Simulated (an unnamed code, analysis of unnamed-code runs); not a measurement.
# H centre (neutral interstitial F) in CaF2: hyperfine coupling, r2SCAN, part 2 of 2

Subject: H centre (neutral interstitial F) in CaF2. Wanted: its hyperfine coupling, in one set-up (r2SCAN, 108-site cell, r2SCAN lattice, 500 eV, k: the single point 1/4 1/4 1/4). The model is a cell of 108 host atoms with 1 F put in. The isotropic coupling follows from the spin density at the nucleus, the nuclear g-factor and the total spin. A meta-GGA costs about twice a GGA and mends lattice constants and part of the gap.

unnamed code; r2SCAN, 108-site cell, r2SCAN lattice, 500 eV, k: the single point 1/4 1/4 1/4.

So far: Set-up; Relaxation, charge 0.

### Step 2. Relaxation, charge 0 (continued)

Level of this step: plane-wave PAW DFT, r2SCAN; relaxation of all atoms of a defect supercell (unnamed code).

Step by step:

```csv
step,energy less that of the first step (eV),largest force component (eV/Å)
1,0.0000,1.5710
2,-0.5910,0.7900
3,-0.8178,0.2344
4,-0.8893,0.1636
5,-0.9075,0.0349
6,-0.9104,0.0149
7,-0.9111,0.0182
```

The atoms that moved most (Å):

```csv
atom,dx,dy,dz,length
F109,0.292,-0.291,-0.291,0.504
F56,0.247,-0.246,-0.247,0.427
F21,0.087,0.087,0.087,0.151
F9,-0.086,0.087,-0.088,0.151
F18,-0.085,-0.090,0.086,0.151
F23,0.050,0.055,-0.049,0.089
F32,0.047,-0.048,0.052,0.085
F20,-0.052,-0.048,-0.047,0.085
```

Neighbours of F109 at the end:

```csv
atom,distance (Å)
F56,2.020
F21,2.432
F9,2.432
F18,2.433
F32,2.538
F20,2.538
F23,2.540
F93,2.548
Ca55,2.590
Ca67,2.590
Ca58,2.591
```

Read from the output:

- free energy: -124938.2827 eV
- total moment: 1 μB
- integral of the absolute spin density: 1.112 μB
- spin contamination: 0.004248

The relaxation ends 8.4 meV an atom lower, with a largest force component of 0.018 eV/Å.

### Step 3. Contact spin densities

The relaxed structure is kept, and the final numbers are taken at the final level and k-points.

This step: plane-wave PAW DFT, r2SCAN; single point of a defect supercell.

Input file point/input.yaml:

```yaml
crystal:
  lattice:
    - [0.0, 8.15821293, 8.15821293]
    - [8.15821293, 0.0, 8.15821293]
    - [10.87761723, 10.87761723, 0.0]
  atoms:
    - { symbol: Ca, position: [0.000219642, -0.000522753, 0.000110606] }
    - { symbol: F, position: [0.08369729, 0.082310544, 0.062946814] }
[... 6 atom lines left out ...]
    - { symbol: F, position: [0.255207057, 0.233993274, 0.691632779] }
[... 8 atom lines left out ...]
    - { symbol: F, position: [0.254982842, 0.588850955, 0.425511816] }
[... 2 atom lines left out ...]
    - { symbol: F, position: [0.255307717, 0.588629494, 0.691555145] }
[... 20 atom lines left out ...]
    - { symbol: F, position: [0.579694125, 0.25403674, 0.440548295] }
[... 2 atom lines left out ...]
    - { symbol: F, position: [0.579974911, 0.25394682, 0.684095914] }
[... 8 atom lines left out ...]
    - { symbol: F, position: [0.579703801, 0.578886237, 0.440535228] }
    - { symbol: Ca, position: [0.327968389, 0.333075331, 0.499843547] }
    - { symbol: F, position: [0.408470215, 0.419323028, 0.564621596] }
[... 1 atom line left out ...]
    - { symbol: Ca, position: [0.328000412, 0.332956918, 0.754597612] }
[... 8 atom lines left out ...]
    - { symbol: Ca, position: [0.328096344, 0.672490599, 0.499736447] }
[... 23 atom lines left out ...]
    - { symbol: Ca, position: [0.673265631, 0.33134039, 0.498102699] }
[... 17 atom lines left out ...]
    - { symbol: F, position: [0.194017955, 0.490866453, 0.618217294] }
basis:
  ecutwfc: 500
  xc_grid: 2
hamiltonian:
  xc: r2scan
kpoints:
  mp_grid: { grid: [1, 1, 1], shift: [0.25, 0.25, 0.25] }
magnetization:
  spin_polarized: true
  initial_magnetization: 1
  spin_locking: { lock_magnetization: hard }
scf:
  occupations: { method: fermi_dirac, width: 0.01 }
  max_iter: 120
output:
  forces: true
  efg: {}
  eigenvalues: true
checkpoint:
  read: "../relax.run"
```

Started as:

```bash
$ dft run input.yaml --threads 4 --pin off --max-ram 7536MiB --backend cpu --events-out ev --progress --plain --runs-dir out
```

Numbers of over 12 decimals in the logs are rounded to 6 here.

Log:

```text
[...]
Crystal: 109 atoms, lattice volume = 1447.951 Å³
Basis set: ecut = 500 eV, 36685 PW (Γ), exchange–correlation on 180×180×240 points (8 copies of the dense FFT grid, shifted against one another)
Bands: 545, of which v1, the nominal top of the filled ones, is band 436 counted from 1 (435 counted from 0)
Symmetry: 1 space group operations
[...]
k-points: 1
[...]
Stability of the state it starts from, as read at its close in the collinear treatment: not read, because the mixer in use, unlike msr1, does not test its closes by its own steps (another_mixer); its run was given moments
Starting moments: Σ|m| = 1 μB on 109 of 109 sites; this step starts from the density that it was given
[...]
atom  21  F  V_zz =    -1.793498   η = 0.1852   by run symmetry: allowed
[...]
atom  42  F  V_zz =    +0.616490   η = 0.2954   by run symmetry: allowed
[...]
atom  54  F  V_zz =    +0.619814   η = 0.2867   by run symmetry: allowed
[...]
atom  55  Ca V_zz =    -0.402156   η = 0.6082   by run symmetry: allowed
[...]
atom  56  F  V_zz =   +14.736516   η = 0.0013   by run symmetry: allowed
[...]
atom  58  Ca V_zz =    -0.403804   η = 0.5803   by run symmetry: allowed
[...]
atom  67  Ca V_zz =    -0.408345   η = 0.5867   by run symmetry: allowed
[...]
atom 109  F  V_zz =   +33.861607   η = 0.0002   by run symmetry: allowed
[...]
--- Band table (eV) ---
[...]
[key lines of the parts left out:]
SCF converged after 2 iterations
Magnetization: 1.0000 μB (436.0000 up, 435.0000 down)
Free energy (F): -124938.282702 eV
Fermi energy:    3.469516 (↑ 7.015185, ↓ 3.467559) eV
```

The job ended after 1.8 min (4 threads of Arm Neoverse V2, shared host; peak memory 5.5 GiB; 6.8 min of CPU time).

Read from the output:

| Item | Value |
| --- | --- |
| free energy | -124938.2827 eV |
| total moment | 1 μB |
| integral of the absolute spin density | 1.112 μB |
| spin contamination | 0.004248 |

The largest moments in the atoms' spheres: F109 0.59, F56 0.30, F93 0.05, F32 0.01, F23 0.01, F20 0.01 μB.

Isotropic hyperfine couplings from the contact spin densities (Fermi contact term with core polarisation, no dipolar part), the largest:

```csv
atom,isotope,distance from the centre (Å),contact spin density (e/Å³),A (MHz)
F109,19F,1.30,0.717,447.2
F56,19F,0.72,0.663,413.4
F93,19F,3.85,0.0873,54.4
F21,19F,2.47,-0.0167,-10.4
F18,19F,2.47,-0.0167,-10.4
F9,19F,2.47,-0.0166,-10.4
F45,19F,3.18,0.00972,6.1
F54,19F,3.18,0.00966,6.0
F42,19F,3.18,0.00958,6.0
F32,19F,3.30,0.00405,2.5
```

### Step 4. Summary of results

- 19F on the interstitial side, contact part: 447.2 MHz
- 19F on the lattice side, contact part: 413.4 MHz
- integral of the absolute spin density: 1.11 μB
- time of the whole chain: 24 min on 4 threads

19F on the interstitial side, contact part: computed 447.2 MHz, measured 644.6 MHz; 197.3 MHz (31 %) below the measurement. 19F on the lattice side, contact part: computed 413.4 MHz, measured 619.4 MHz; 205.9 MHz (33 %) below the measurement. Only the isotropic (Fermi contact) part is computed, with core polarisation; no vibrational averaging.

[Logs are printed without paths, hosts, clocks, repeated set-up lines and the standing remarks that a program may print on its own settings, such as how far it seeks lower states.]

[Hosts, paths, dates, database ids (printed as entryN), source tags and the programs' standing remarks are cut or masked in the printed files.]

[For some hosts the program warned that the k-mesh of the response run may be too coarse for force constants and the static dielectric constant; such warnings are not shown here.]
